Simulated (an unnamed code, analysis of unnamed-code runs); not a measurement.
# Mg2TiO4 (Imma), nudged elastic band: H transfer from O to O (q = +1), part 2 of 2

Wanted: path and barrier of a jump of H in Mg2TiO4 (Imma) at charge +1. The case: H transfer from O to O, in a cell of 56 host atoms with 1 H put in.

unnamed code; plane-wave PAW DFT, PBEsol; nudged elastic band between two relaxed defect structures at fixed charge in a uniform background.

So far, barrier forward (eV): step 4 (nudged elastic band, charge +1, PBEsol) 0.548; step 6 (barrier from single points, PBEsol, denser k-mesh) 0.548.

## (7) Single point at the start point, r2SCAN

Three single points with a meta-GGA, at its higher cutoff of 500 eV, show what it does to the barrier on the path found. The start is shown; top and end are run alike.

This step: plane-wave PAW DFT, r2SCAN; single point of a defect supercell on a structure of the PBEsol path.

Input file qp1.start.r2scan/input.yaml:

```yaml
crystal:
  lattice:
    - [5.93160526, 5.95895149, 0.0]
    - [-5.93160526, 5.95895149, 0.0]
    - [0.0, 0.0, 8.47824647]
  atoms:
    - { symbol: Mg, position: [0.35593944, 0.36989235, 0.12556935] }
    - { symbol: Mg, position: [0.37606322, 0.87539775, 0.63695152] }
[... 5 atom lines left out ...]
    - { symbol: Mg, position: [0.77077468, 0.51413462, 0.25360948] }
[... 3 atom lines left out ...]
    - { symbol: Mg, position: [0.50180528, 0.75117652, 0.24919808] }
[... 7 atom lines left out ...]
    - { symbol: Ti, position: [0.75745963, 0.75842432, 0.50217971] }
[... 3 atom lines left out ...]
    - { symbol: Ti, position: [0.50672105, 0.50613871, 0.51991649] }
[... 3 atom lines left out ...]
    - { symbol: O, position: [0.50875139, 0.73167461, 0.49462604] }
[... 3 atom lines left out ...]
    - { symbol: O, position: [0.73574628, 0.5134511, 0.49792684] }
[... 3 atom lines left out ...]
    - { symbol: O, position: [0.51252101, 0.48704363, 0.26236852] }
[... 3 atom lines left out ...]
    - { symbol: O, position: [0.74130226, 0.74664053, 0.27445861] }
[... 2 atom lines left out ...]
    - { symbol: O, position: [0.74569432, 0.27013023, 0.23288039] }
[... 1 atom line left out ...]
    - { symbol: O, position: [0.2686184, 0.48874407, 0.5028259] }
[... 7 atom lines left out ...]
    - { symbol: O, position: [0.4889048, 0.26439713, 0.50517695] }
[... 3 atom lines left out ...]
    - { symbol: H, position: [0.5779864, 0.38590332, 0.25398085] }
total_charge: 1
basis:
  ecutwfc: 500
  xc_grid: 2
hamiltonian:
  xc: r2scan
kpoints:
  mp_grid: { grid: [1, 1, 1], shift: [0.25, 0.25, 0.25] }
scf:
  occupations: { method: fixed }
  max_iter: 100
output:
  forces: true
  eigenvalues: true
checkpoint:
  write: "../qp1.start.r2scan.run"
  compress: false
  write_wavefunctions: false
  write_every: 100000
```

The run is started by

```bash
$ dft run input.yaml --threads 4 --pin off --max-ram 14131MiB --backend cpu --events-out ev --progress --plain --runs-dir out
```

Elapsed: 18 s, on 4 threads of Arm Neoverse V1, shared host; peak memory 1.6 GiB.

This step gave:

* free energy: -69169.7326 eV

## (8) Barrier from single points, r2SCAN

Analysis of the runs above: barrier from r2SCAN single points on the PBEsol path.

It gives:

```yaml
barrier_forward: 0.6690 eV
barrier_backward: 0.2804 eV
end_less_start: 0.3886 eV
```

This gives 0.669 eV against the band's 0.548 eV.

## (9) Saddle search from image 4

A minimum-mode search from an image of the band needs no end points, and checks the top by another method.

This step: plane-wave PAW DFT, PBEsol; minimum-mode saddle search in a defect supercell, started from an image of the band.

Input file qp1.saddle/input.yaml:

```yaml
crystal:
  lattice:
    - [5.93160526, 5.95895149, 0.0]
    - [-5.93160526, 5.95895149, 0.0]
    - [0.0, 0.0, 8.47824647]
  atoms:
    - { symbol: Mg, position: [0.37538411, 0.3777361, 0.13834211] }
    - { symbol: Mg, position: [0.37262441, 0.87713645, 0.63907575] }
    - { symbol: Mg, position: [0.8789791, 0.38385026, 0.63502583] }
    - { symbol: Mg, position: [0.87460801, 0.88134709, 0.13680694] }
    - { symbol: Mg, position: [0.24572232, 0.00214151, 0.25138862] }
    - { symbol: Mg, position: [0.24878554, 0.50276388, 0.75126088] }
    - { symbol: Mg, position: [0.74789919, -0.00340495, 0.75120606] }
    - { symbol: Mg, position: [0.74528665, 0.52026245, 0.23876357] }
[... 45 atom lines left out ...]
    - { symbol: O, position: [0.48563722, 0.76764193, 0.00261622] }
    - { symbol: O, position: [0.97916312, 0.26285957, 0.0064961] }
    - { symbol: O, position: [0.98519036, 0.76393707, 0.50331671] }
    - { symbol: H, position: [0.76347172, 0.32034186, 0.36648179] }
total_charge: 1
basis:
  ecutwfc: 420
  xc_grid: 2
hamiltonian:
  xc: pbesol
kpoints:
  mp_grid: { grid: [1, 1, 1], shift: [0.25, 0.25, 0.25] }
scf:
  occupations: { method: fixed }
  max_iter: 100
output:
  forces: true
saddle:
  mode_guess:
    - [-0.0245, -0.0246, -0.0093]
    - [0.0491, 0.0253, -0.0041]
[... 5 atom lines left out ...]
    - [-0.0128, -0.0882, -0.0702]
[... 3 atom lines left out ...]
    - [-0.0198, -0.008, 0.0131]
[... 7 atom lines left out ...]
    - [-0.1805, 0.0938, -0.0429]
[... 3 atom lines left out ...]
    - [0.0685, -0.0594, -0.0317]
[... 3 atom lines left out ...]
    - [0.0746, 0.0016, 0.0044]
[... 3 atom lines left out ...]
    - [0.2824, -0.3079, -0.1111]
[... 3 atom lines left out ...]
    - [-0.075, -0.0332, -0.0069]
[... 3 atom lines left out ...]
    - [0.0434, -0.046, -0.0054]
[... 2 atom lines left out ...]
    - [-0.0648, 0.1491, 0.0137]
[... 5 atom lines left out ...]
    - [0.0043, 0.0031, -0.0169]
[... 3 atom lines left out ...]
    - [-0.0385, -0.0541, 0.0252]
[... 3 atom lines left out ...]
    - [0.1126, 0.5812, 0.448]
  f_tol: 0.05
  max_steps: 30
  order_check: false
  dr2_threshold: 1.0e-08
```

The job ended after 3.6 min (4 threads; peak memory 1.2 GiB).

The run ended with an error after its SCF loop had closed; no result of it is taken.

The program's message: “Error: the saddle search stopped after 1 steps at a force within `saddle.f_tol`, on a geometry that it can call neither a saddle nor a minimum. [...]”

## (10) Summary of results

* barrier forward: 0.55 eV (in doubt, see below)
* barrier backward: 0.18 eV
* end less start: 0.37 eV
* hop length: 2.04 Å
* band iterations, as the log counts them: 24
* barrier from single points, PBEsol, denser k-mesh: 0.55 eV (in doubt, see below)
* barrier from single points, r2SCAN: 0.67 eV (in doubt, see below)

The top of the band lies 0.55 eV above the start and 0.18 eV above the end. The path has 3 maxima, and only the highest was climbed; it lies 0.36 eV above the dip at image 4. In at least one step between neighbouring images a covalent bond changes partner or an atom goes far. The images sample such a step coarsely, so the top may lie higher. The ends differ by 0.37 eV, so they aren't like places or like states; the smaller barrier is only the way out of the higher one. For hydrogen, zero-point energy and tunnelling change the rate much, so no rate follows from this barrier alone. Across functionals on this path (PBEsol 0.548 and r2SCAN 0.669 eV) the forward values spread by 0.121 eV. The order of the top as a saddle was not checked for all atoms, so a bent path could be lower. No image-charge correction is applied; it largely cancels along a path if the charge stays localised alike. What this leaves open: one k-point off the zone centre stands for the whole zone; periodic copies of the defect are only 8.4 Å apart.

[Logs are printed without paths, hosts, clocks, repeated set-up lines and the standing remarks that a program may print on its own settings, such as how far it seeks lower states.]

[Hosts, paths, dates, database ids (printed as entryN), source tags and the programs' standing remarks are cut or masked in the printed files.]
